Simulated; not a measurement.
# Magnetic state of MnPt from several starts, part 2 of 2

A self-consistent run ends on one state, which hangs on the start. Several orders of MnPt are therefore started and their energies compared.

Plane-wave spin-polarised DFT; first run at LDA; each input names its own settings.

So far, largest site moment (μB): step 2 (order 1, typed as ferro +) 3.57; step 3 (order 2, typed as antiferro q=(1/2,1/2,1/2) +−) 3.49; step 4 (run 3 (antiferro q=(0,0,1/2) +−)) 3.56; step 5 (order 4, typed as antiferro q=(0,1/2,0) +−) 3.55.

**6. Run 5 (antiferro q=(1/2,1/2,0) +−)**

Level of this step: LDA; plane-wave spin-polarised DFT, collinear, default PAW files, self-consistent single point.

The cell is doubled to 4 atoms to hold this order.

This run holds the same structure in another cell (a 2.830 → 5.660 Å, b 5.660 → 4.002 Å, γ 90.0 → 45.0°).

Contents of input.yaml:

```yaml
crystal:
  lattice:
    - [5.66, 0.0, 0.0]
    - [2.83, 2.83, 0.0]
    - [0.0, 0.0, 3.66]
  atoms:
    - { symbol: Mn, position: [0.0, 0.0, 0.0], spin: 3.5 }
    - { symbol: Mn, position: [0.5, 0.0, 0.0], spin: -3.5 }
    - { symbol: Pt, position: [0.0, 0.5, 0.5] }
    - { symbol: Pt, position: [0.5, 0.5, 0.5] }
magnetization:
  spin_polarized: true
kpoints:
  mp_grid: { grid: [6, 12, 10] }
hamiltonian:
  xc: lda
scf:
  occupations: { method: fermi_dirac, width: 0.1 }
  lower_state_search: "off"
checkpoint:
  write: ground.run
  compress: false
  write_wavefunctions: false
  write_every: 100000
```

Command:

```console
$ dft run input.yaml --threads 2 --pin off --max-ram 5120MiB --backend cpu --events-out ev --progress --plain --runs-dir out
```

Numbers of over 12 decimals in the logs are rounded to 6 here.

Output:

```text
[...]
Crystal: 4 atoms, lattice volume = 58.625 Å³
Basis set: ecut = 420 eV, 1117 PW (Γ)
Bands: 44, of which v1, the nominal top of the filled ones, is band 33 counted from 1 (32 counted from 0)
Symmetry: 16 space group operations
[...]
k-points: 96 of 720
[...]
Starting moments: Σ|m| = 7 μB on 2 of 4 sites
[...]
Absolute magnetization: 7.5519 μB (∫|ρ↑−ρ↓|, with the PAW one-centre terms)
[...]
Per-site moments (μB) at R_I (Å): [(3.568793, 1.118579), (-3.568793, 1.118579), (1.7139552869013157e-17, 1.118579), (-1.7139552869013157e-17, 1.118579)]
Free energy (F): -32173.449731 eV
[...]
Internal energy: -32173.419122 eV  (E = F + TS)
E sigma→0 (E₀):  -32173.434427 eV
Entropy (-TS):   -0.030608 eV (-7.652 meV/atom)
Fermi energy:    19.383791 eV
[...]
[key lines of the parts left out:]
SCF converged after 11 iterations
Magnetization: 0.0000 μB (33.0000 up, 33.0000 down)
```

Elapsed: 6.4 s, on 2 threads of Arm Neoverse V2, shared host; peak memory 0.54 GiB; 12 s of CPU time.

The run ends antiferromagnetic, with moments up to 3.57 μB, 170 meV an atom below the first run in free energy.

**7. Start 6: antiferro q=(0,1/2,1/2) +−**

This order needs a doubled cell of 4 atoms.

This run holds the same structure in another cell (a 5.660 → 2.830 Å, b 4.002 → 5.660 Å, c 3.660 → 4.626 Å, α 90.0 → 52.3°, γ 45.0 → 90.0°).

input.yaml, the sections that differ from step 6:

```yaml
crystal:
  lattice:
    - [2.83, 0.0, 0.0]
    - [0.0, 5.66, 0.0]
    - [0.0, 2.83, 3.66]
  atoms:
    - { symbol: Mn, position: [0.0, 0.0, 0.0], spin: 3.5 }
    - { symbol: Mn, position: [0.0, 0.5, 0.0], spin: -3.5 }
    - { symbol: Pt, position: [0.5, 0.0, 0.5] }
    - { symbol: Pt, position: [0.5, 0.5, 0.5] }
kpoints:
  mp_grid: { grid: [12, 9, 9] }
# magnetization, hamiltonian, scf, checkpoint: as in step 6
```

Output:

```text
[...]
Crystal: 4 atoms, lattice volume = 58.625 Å³
Basis set: ecut = 420 eV, 1117 PW (Γ)
Bands: 44, of which v1, the nominal top of the filled ones, is band 33 counted from 1 (32 counted from 0)
Symmetry: 8 space group operations
[...]
k-points: 175 of 972
[...]
Starting moments: Σ|m| = 7 μB on 2 of 4 sites
[...]
Absolute magnetization: 7.4413 μB (∫|ρ↑−ρ↓|, with the PAW one-centre terms)
[...]
Per-site moments (μB) at R_I (Å): [(3.504771, 1.118579), (-3.504771, 1.118579), (-1.0264594153473929e-16, 1.118579), (1.0264594153473929e-16, 1.118579)]
Free energy (F): -32172.900711 eV
[...]
Internal energy: -32172.786492 eV  (E = F + TS)
E sigma→0 (E₀):  -32172.843601 eV
Entropy (-TS):   -0.114219 eV (-28.555 meV/atom)
Fermi energy:    19.182987 eV
[...]
[key lines of the parts left out:]
SCF converged after 12 iterations
Magnetization: 0.0000 μB (33.0000 up, 33.0000 down)
```

It took 11 s on 2 threads; peak memory 0.72 GiB; 21 s of CPU time.

The run ends antiferromagnetic, with moments up to 3.50 μB, 32.3 meV an atom below the first run in free energy.

**8. Ranking**

Lowest of the starts tried; no proof of the ground state. Ranking, by row:

| typed order | final state | order kept | energy over the lowest (meV an atom) | energy (meV a magnetic atom) | largest moment (μB) | net moment (μB a cell) | atoms |
| --- | --- | --- | --- | --- | --- | --- | --- |
| antiferro q=(1/2,1/2,0) +- | antiferromagnetic | yes | 0 | 0 | 3.569 | 0 | 4 |
| antiferro q=(1/2,1/2,1/2) +- | antiferromagnetic | yes | 35.29 | 70.58 | 3.489 | 0 | 4 |
| antiferro q=(0,1/2,0) +- | antiferromagnetic | yes | 59.81 | 119.6 | 3.548 | 0 | 4 |
| antiferro q=(0,1/2,1/2) +- | antiferromagnetic | yes | 137.3 | 274.5 | 3.505 | 0 | 4 |
| antiferro q=(0,0,1/2) +- | antiferromagnetic | yes | 138 | 276 | 3.563 | 0 | 4 |
| ferro + | ferromagnetic | yes | 169.6 | 339.2 | 3.569 | 4.029 | 2 |

**9. Against a Heisenberg model**

Couplings from a run on the lowest state (constrained moments), the nearest shells, then any above a tenth of the largest J:

| pair | distance (Å) | mean J (meV) | range within the shell (meV) |
| --- | --- | --- | --- |
| Mn–Mn | 2.83 | -23.7 | 0 |
| Mn–Mn | 3.66 | 15.5 | 0 |
| Mn–Mn | 4.00 | 2.46 | 0 |
| Mn–Mn | 4.63 | -3.96 | 0 |
| Mn–Mn | 5.42 | -8.20 | 0 |
| Mn–Mn | 5.66 | 4.55 | 0 |
| Mn–Mn | 6.33 | 0.347 | 0 |
| Mn–Mn | 6.74 | 0.624 | 0 |

With E = −Σ J e·e over ordered pairs, summed pair by pair out to 11.21 Å, the orders cost (meV a magnetic atom):

| typed order | self-consistent | from the couplings |
| --- | --- | --- |
| antiferro q=(1/2,1/2,0) +- | 0.0 | 0.0 |
| antiferro q=(1/2,1/2,1/2) +- | 70.6 | 32.4 |
| antiferro q=(0,1/2,0) +- | 119.6 | 26.9 |
| antiferro q=(0,1/2,1/2) +- | 274.5 | 228.7 |
| antiferro q=(0,0,1/2) +- | 276.0 | 134.9 |
| ferro + | 339.2 | 260.3 |

**10. What came out**

```
lowest state found                : antiferromagnetic (typed antiferro q=(1/2,1/2,0) +−)
largest site moment in that state : 3.57 μB
net moment a cell in that state   : 0 μB
next state                        : antiferromagnetic, 70.6 meV a magnetic atom higher
```

Of the runs that finished, the antiferromagnetic state from the start «antiferro q=(1/2,1/2,0) +−» lies lowest, with moments up to 3.57 μB, 71 meV a magnetic atom below the next, another antiferromagnetic state. The moments on Mn change by no more than 3 % between the orders, so they keep their size. The couplings rank the orders otherwise than the self-consistent runs; why was not tested.

What this leaves open: The k meshes of the cells are not all equivalent, which blurs small differences. Only free energies at a smearing of 0.1 eV are compared; with states at the Fermi level the differences shift at zero width. Only 6 distinct end states were reached, which is no proof of the ground state: further patterns and wavevectors are not in the ranking. The cell is a database entry; whether it is the phase that this substance takes at low temperature was not checked, so the results belong to this structure alone. The program's own search for lower states was off in the run that this rests on.

[Logs and program files are shortened in this print: banners, set-up blocks, solver, clock and traceback lines can be left out without a mark of their own.]

[Logs are printed without paths, hosts, clocks, repeated set-up lines and the standing remarks that a program may print on its own settings, such as how far it seeks lower states.]

[Hosts, paths, dates, database ids (printed as entryN), source tags and the programs' standing remarks are cut or masked in the printed files.]

[Where a cell is said to come from a database of computed structures, the database is the Materials Project.]
